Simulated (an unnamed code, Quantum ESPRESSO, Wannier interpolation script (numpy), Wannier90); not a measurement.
# Spin Hall response of NbRu, part 2 of 3

How well does NbRu turn a charge current into a spin current?

Quantum ESPRESSO and Wannier90; PBE, plane waves, spinors with spin–orbit coupling; Wannier interpolation.

So far. Step 2 (Self-consistent run): The run, held to time reversal, converged; its Fermi energy lies at 21.93 eV on this program's zero.

**7. Check of the interpolation**

Level of this step: PBE plane-wave DFT on spinors with spin-orbit coupling, PseudoDojo norm-conserving fully relativistic potentials; Wannier interpolation (Wannier90).

Before any sum the model is held against the path.

w.win reads:

```
(the same file with)
geninterp = true
```

Started as:

```console
OMP_NUM_THREADS=1 postw90.x w > geninterp.out
```

Output:

```text
[excerpt: banners, tables of k-points and intermediate centres left out]
                                    SYSTEM
                                    ------
                              Lattice Vectors (Ang)
                    a_1     3.000000   0.000000   0.000000
                    a_2     0.000000   3.000000   0.000000
                    a_3     0.000000   0.000000   3.380000
                   Unit Cell Volume:      30.42000  (Ang^3)
                        Reciprocal-Space Vectors (Ang^-1)
                    b_1     2.094395   0.000000   0.000000
                    b_2     0.000000   2.094395   0.000000
                    b_3     0.000000   0.000000   1.858931
 *----------------------------------------------------------------------------*
 |   Site       Fractional Coordinate          Cartesian Coordinate (Ang)     |
 +----------------------------------------------------------------------------+
 | nb   1   0.00000   0.00000   0.00000   |    0.00000   0.00000   0.00000    |
 | ru   1   0.50000   0.50000   0.50000   |    1.50000   1.50000   1.69000    |
 *----------------------------------------------------------------------------*
 *-------------------------------- POSTW90 -----------------------------------*
 |  Number of Wannier Functions               :                36             |
 |  Number of electrons per state             :                 1             |
 |  Scissor shift applied to conduction bands :             0.000             |
 |  Number of valence bands                   :       not defined             |
 |  Fermi energy (eV)                         :             0.000             |
 |  Output verbosity (1=low, 5=high)          :                 1             |
 |  Timing Level (1=low, 5=high)              :                 1             |
[... cut ...]
 *----------------------------------------------------------------------------*
 *----------------------------------------------------------------------------*
 *------------------------Generic Band Interpolation--------------------------*
 |  Compute Properties at given k-points      :                 T             |
 |  Calculate band gradients                  :                 F             |
 |  Write data into a single file             :                 T             |
 *----------------------------------------------------------------------------*
 *---------------------------------- K-MESH ----------------------------------*
 +----------------------------------------------------------------------------+
 |                    Distance to Nearest-Neighbour Shells                    |
 |                    ------------------------------------                    |
 |          Shell             Distance (Ang^-1)          Multiplicity         |
 |          -----             -----------------          ------------         |
 +----------------------------------------------------------------------------+
 | The b-vectors are chosen automatically                                     |
 | The following shells are used:                       1,  2                 |
 +----------------------------------------------------------------------------+
 |                        Shell   # Nearest-Neighbours                        |
 |                        -----   --------------------                        |
 |                          1               4                                 |
 |                          2               2                                 |
 +----------------------------------------------------------------------------+
 | Completeness relation is fully satisfied [Eq. (B1), PRB 56, 12847 (1997)]  |
 +----------------------------------------------------------------------------+
 |                  b_k Vectors (Ang^-1) and Weights (Ang^2)                  |
 |                  ----------------------------------------                  |
 |            No.         b_k(x)      b_k(y)      b_k(z)        w_b           |
 |            ---        --------------------------------     --------        |
 +----------------------------------------------------------------------------+
 |                           b_k Directions (Ang^-1)                          |
 |                           -----------------------                          |
 |            No.           x           y           z                         |
 |            ---        --------------------------------                     |
 +----------------------------------------------------------------------------+
 Reading restart information from file w.chk :
 written on   at 20:46:55 ... done
 *---------------------------------------------------------------------------*
 |                      Generic Band Interpolation routines                  |
 *---------------------------------------------------------------------------*
 |                                All done.                                  |
 *---------------------------------------------------------------------------*
 *===========================================================================*
 *===========================================================================*
 All done: postw90 exiting
```

Hardware: 1 MPI rank of Arm Neoverse V2, shared host.

Wannier model against the run's bands. Electronic bands along the path, in eV, zero at the Fermi level; # counts the bands kept:

```
  point     #9    #10    #13    #14    #15    #16   #17   #18
      Γ  -2.34  -2.34   0.25   0.25   1.71   1.71  3.79  3.79
halfway  -1.90  -1.90  -0.22  -0.22   0.89   0.89  1.69  1.69
      X  -2.15  -2.15  -1.12  -1.12  -0.96  -0.96  0.23  0.23
halfway  -2.29  -2.29   0.79   0.79   0.91   0.91  2.41  2.41
      M   0.54   0.54   2.37   2.37   2.42   2.42  2.86  2.86
halfway  -2.28  -2.28   0.45   0.45   0.82   0.82  1.08  1.08
      Γ  -2.34  -2.34   0.25   0.25   1.71   1.71  3.79  3.79
halfway  -2.08  -2.08  -0.90  -0.90   1.39   1.39  2.05  2.05
      Z  -1.76  -1.76  -0.63  -0.63   0.20   0.20  0.53  0.53
halfway  -2.49  -2.49  -0.77  -0.77  -0.17  -0.17  2.22  2.22
      R  -0.91  -0.91   0.85   0.85   1.27   1.27  1.46  1.46
```

The same for DFT:

```
point     #9    #10    #13    #14    #15    #16   #17   #18
    Γ  -2.34  -2.34   0.25   0.25   1.71   1.71  3.78  3.78
    X  -2.15  -2.15  -1.12  -1.12  -0.95  -0.95  0.24  0.24
    M   0.54   0.54   2.12   2.12   2.15   2.15  2.86  2.86
    Γ  -2.34  -2.34   0.25   0.25   1.71   1.71  3.78  3.78
    Z  -1.76  -1.76  -0.63  -0.63   0.20   0.20  0.53  0.53
    R  -0.91  -0.91   0.83   0.83   1.15   1.15  1.30  1.30
```

Read from the output:

```
miss along the path near the Fermi energy, r.m.s.  : 0.0246 eV
miss along the path near the Fermi energy, largest : 0.1577 eV
```

**8. Sums over the zone**

Now the model is summed over the zone. Several meshes show the convergence; the finer ones use the symmetry of the state to skip equivalent points.

A script takes Wannier90's subspace and gauge as they are, with no iterations of its own, and reads the exact spin matrices. Pairs of states closer than 0.02 eV are damped in the spin and orbital sums (the key broadening serves the optics alone). Meshes are rounded to multiples of the Wannier mesh, and the results are averaged over the point group, which imposes its zeros and equalities. The key l_leaves_out drops the listed p shells from the orbital operator. 

berry.in reads:

```
seed = w
model = wannier90
reduce_mesh = true
fermi_energy = 21.92564
temperature = 300
threads = 2
electrons = 13
meshes = 20 20 16  40 40 32  60 60 48
outer_window = 14.24 64.08
frozen_window = 14.24 24.93
l_leaves_out = 2 5  # p shells of the metals
broadening = 0.1
```

Started as:

```console
python berry.py berry.in
```

Output:

```text
Wannier interpolation of Berry-phase quantities

 bands 74, functions 36, k-points 100 (5 5 4), neighbours 6
 states in the outer window: 68 to 72; frozen: 16 to 22
 subspace: Omega_I = 31.9991 A^2 [...]; least singular value of the projections 4.49e-02; [...]; share on the trial orbitals 0.9728
 total spread 54.2808 A^2
   n      centre (A)                     spread (A^2)
   1    0.0000    0.0000    0.0000     2.3384
   2    0.0000    0.0000    0.0000     2.3384
   3    0.0000    0.0000    0.0000     2.3343
   4    0.0000    0.0000    0.0000     2.3343
   5    0.0000    0.0000    0.0000     2.3814
   6    0.0000    0.0000    0.0000     2.3814
[...]
sums are averaged over 32 operations of the point group (16 with time reversal)
 Fermi level of the model for 13 electrons at 300 K: 21.9217 eV (-4 meV from the typed one)
 model ready after 7 s

 anomalous Hall conductivity at the Fermi level (S/cm)
   mesh            T = 0: yz          zx          xy    |  T: yz          zx          xy       seconds   points summed
   20   20   16          0.0         0.0         0.0  |         0.0         0.0         0.0       8.4      6400
   40   40   32          0.0         0.0         0.0  |         0.0         0.0         0.0       9.6      7500
   60   60   48          0.0         0.0         0.0  |         0.0         0.0         0.0      24.5     19600
 mesh 20 20 16: spin Hall z:xy x:yz y:zx      95.2       1.1      81.4; orbital    3988.6    2702.8    2942.2; Nernst   0.000   0.000   0.000
 mesh 40 40 32: spin Hall z:xy x:yz y:zx      72.3      39.2      85.7; orbital    3957.9    2754.8    3156.2; Nernst   0.000   0.000   0.000
 mesh 60 60 48: spin Hall z:xy x:yz y:zx      62.3      63.0      93.4; orbital    3948.2    2741.7    3127.4; Nernst   0.000   0.000   0.000
 largest part removed by the averaging on the shifted mesh 20 20 16 (noise of model and mesh): ahc 0, shc 37, ohc 79

 at the Fermi level, T = 300 K: states below 13.000, density of states 2.337 /eV a cell
[...]
plasma energies xx yy zz (eV):    7.562    7.562    7.336
[...]
spin Hall conductivity ((hbar/e) S/cm); rows current, columns field
   x         0.0        0.0        0.0
             0.0        0.0       63.0
             0.0      -93.4        0.0
   y         0.0        0.0      -63.0
             0.0        0.0        0.0
            93.4        0.0        0.0
   z         0.0       62.3        0.0
           -62.3        0.0        0.0
             0.0        0.0        0.0
 orbital (atom-centred) Hall conductivity ((hbar/e) S/cm); rows current, columns field
   x         0.0        0.0        0.0
             0.0        0.0     2741.7
             0.0    -3127.4        0.0
   y         0.0        0.0    -2741.7
             0.0        0.0        0.0
          3127.4        0.0        0.0
   z         0.0     3948.2        0.0
         -3948.2        0.0        0.0
             0.0        0.0        0.0
[...]
done after 50 s
```

The job ended after 50 s (2 threads; peak memory 0.45 GiB).

The model follows the run's bands within 1.5 eV of the Fermi energy to 25 meV r.m.s. and 158 meV at worst, inside the 50 and 400 meV that were set as limits.

On the meshes from coarse to fine the spin Hall component z:xy at 300 K reads 95, 72 and 62 (hbar/e) S/cm. The last step changes it by about 16 %, so the sum is not converged.

T = 300 K, mesh [60, 60, 48]. Table of spin Hall conductivity by shift of the Fermi energy, zero at the neutral filling; values in (hbar/e) S/cm:

```
shift of the Fermi energy (eV)   z:xy   x:yz   y:zx
                         -1.50  -12.6   12.6  -23.2
                         -1.40     82   40.3   38.9
                         -1.35   57.1   49.2   70.9
                         -1.25  -38.2   73.3    150
                         -1.20  -76.1   84.1    172
                         -1.10  -96.1    140    170
                         -1.00  -56.2    213    190
                         -0.95  -34.3    214    179
                         -0.85   -9.3    262    235
                         -0.75    8.3    534    519
                         -0.70   18.2    546    528
                         -0.60     40    467    447
                         -0.55   42.4    352    344
                         -0.45   43.2    221    217
                         -0.35   49.7    165    147
                         -0.30   57.3    144    129
                         -0.20   57.3    113    100
                         -0.10   48.6     93   81.7
                         -0.05   55.9   85.1   92.5
                          0.00   62.3     63   93.4
                          0.05   62.6   36.5   84.9
                          0.10   54.3   28.5   70.9
                          0.20     93   -6.4   35.8
                          0.30    112   26.8   51.2
                          0.35    126   14.8   30.1
                          0.45    166   -104  -99.2
                          0.55    177   -153   -140
                          0.60    172   -157   -142
                          0.70    391  -54.4  -38.4
                          0.75    500   -4.7   11.3
                          0.85    635   47.2   54.5
                          0.95    480   57.7   95.3
                          1.00    398   45.3    112
                          1.10    324   -6.1    110
                          1.20    494   -143  -15.7
                          1.25    498   -172  -64.7
                          1.35    378   -169   -106
                          1.40    269   -183   -136
                          1.50    146  -35.5  -43.5
```

Lorentzian half width 0.1 eV; sound only where both levels lie in the frozen window. Interband conductivity against photon energy:

```
photon energy (eV)  Re xx = Re yy (S/cm)  Re zz (S/cm)
             0.000                  1633          1721
             0.200                  2100          1821
             0.400                  2037          1607
             0.600                  2419          1980
             0.800                  3130          2302
             1.000                  4232          2901
             1.200                  5138          3536
             1.400                  6314          4235
             1.600                  7547          5117
             1.800                  8297          6286
             2.000                  9216          8192
             2.200                 10305         10258
             2.400                 10405         11389
             2.600                 10817         13284
             2.800                 11197         14433
             3.000                 10784         13816
             3.200                 10047         13514
             3.400                  9298         13003
             3.600                  9217         11617
             3.800                  9668         10927
             4.000                  9825         10414
             4.200                 10207         10826
             4.400                 10787         11382
             4.600                 11158         11410
             4.800                 10800         12006
             5.000                 10378         11904
             5.200                 10069         10929
             5.400                  9110          9022
             5.600                  8441          7446
             5.800                  7862          6278
             6.000                  7156          5608
```

[end of part 2 of 3]

[Logs and program files are shortened in this print: banners, set-up blocks, solver, clock and traceback lines can be left out without a mark of their own.]

[Logs are printed without paths, hosts, clocks, repeated set-up lines and the standing remarks that a program may print on its own settings, such as how far it seeks lower states.]

[Hosts, paths, dates, database ids (printed as entryN), source tags and the programs' standing remarks are cut or masked in the printed files.]

[Where a cell is said to come from a database of computed structures, the database is the Materials Project.]

[Lattice constants of own cells that a recipe calls measured were typed without a cited source.]

[This study's Quantum ESPRESSO runs used version 7.5.]
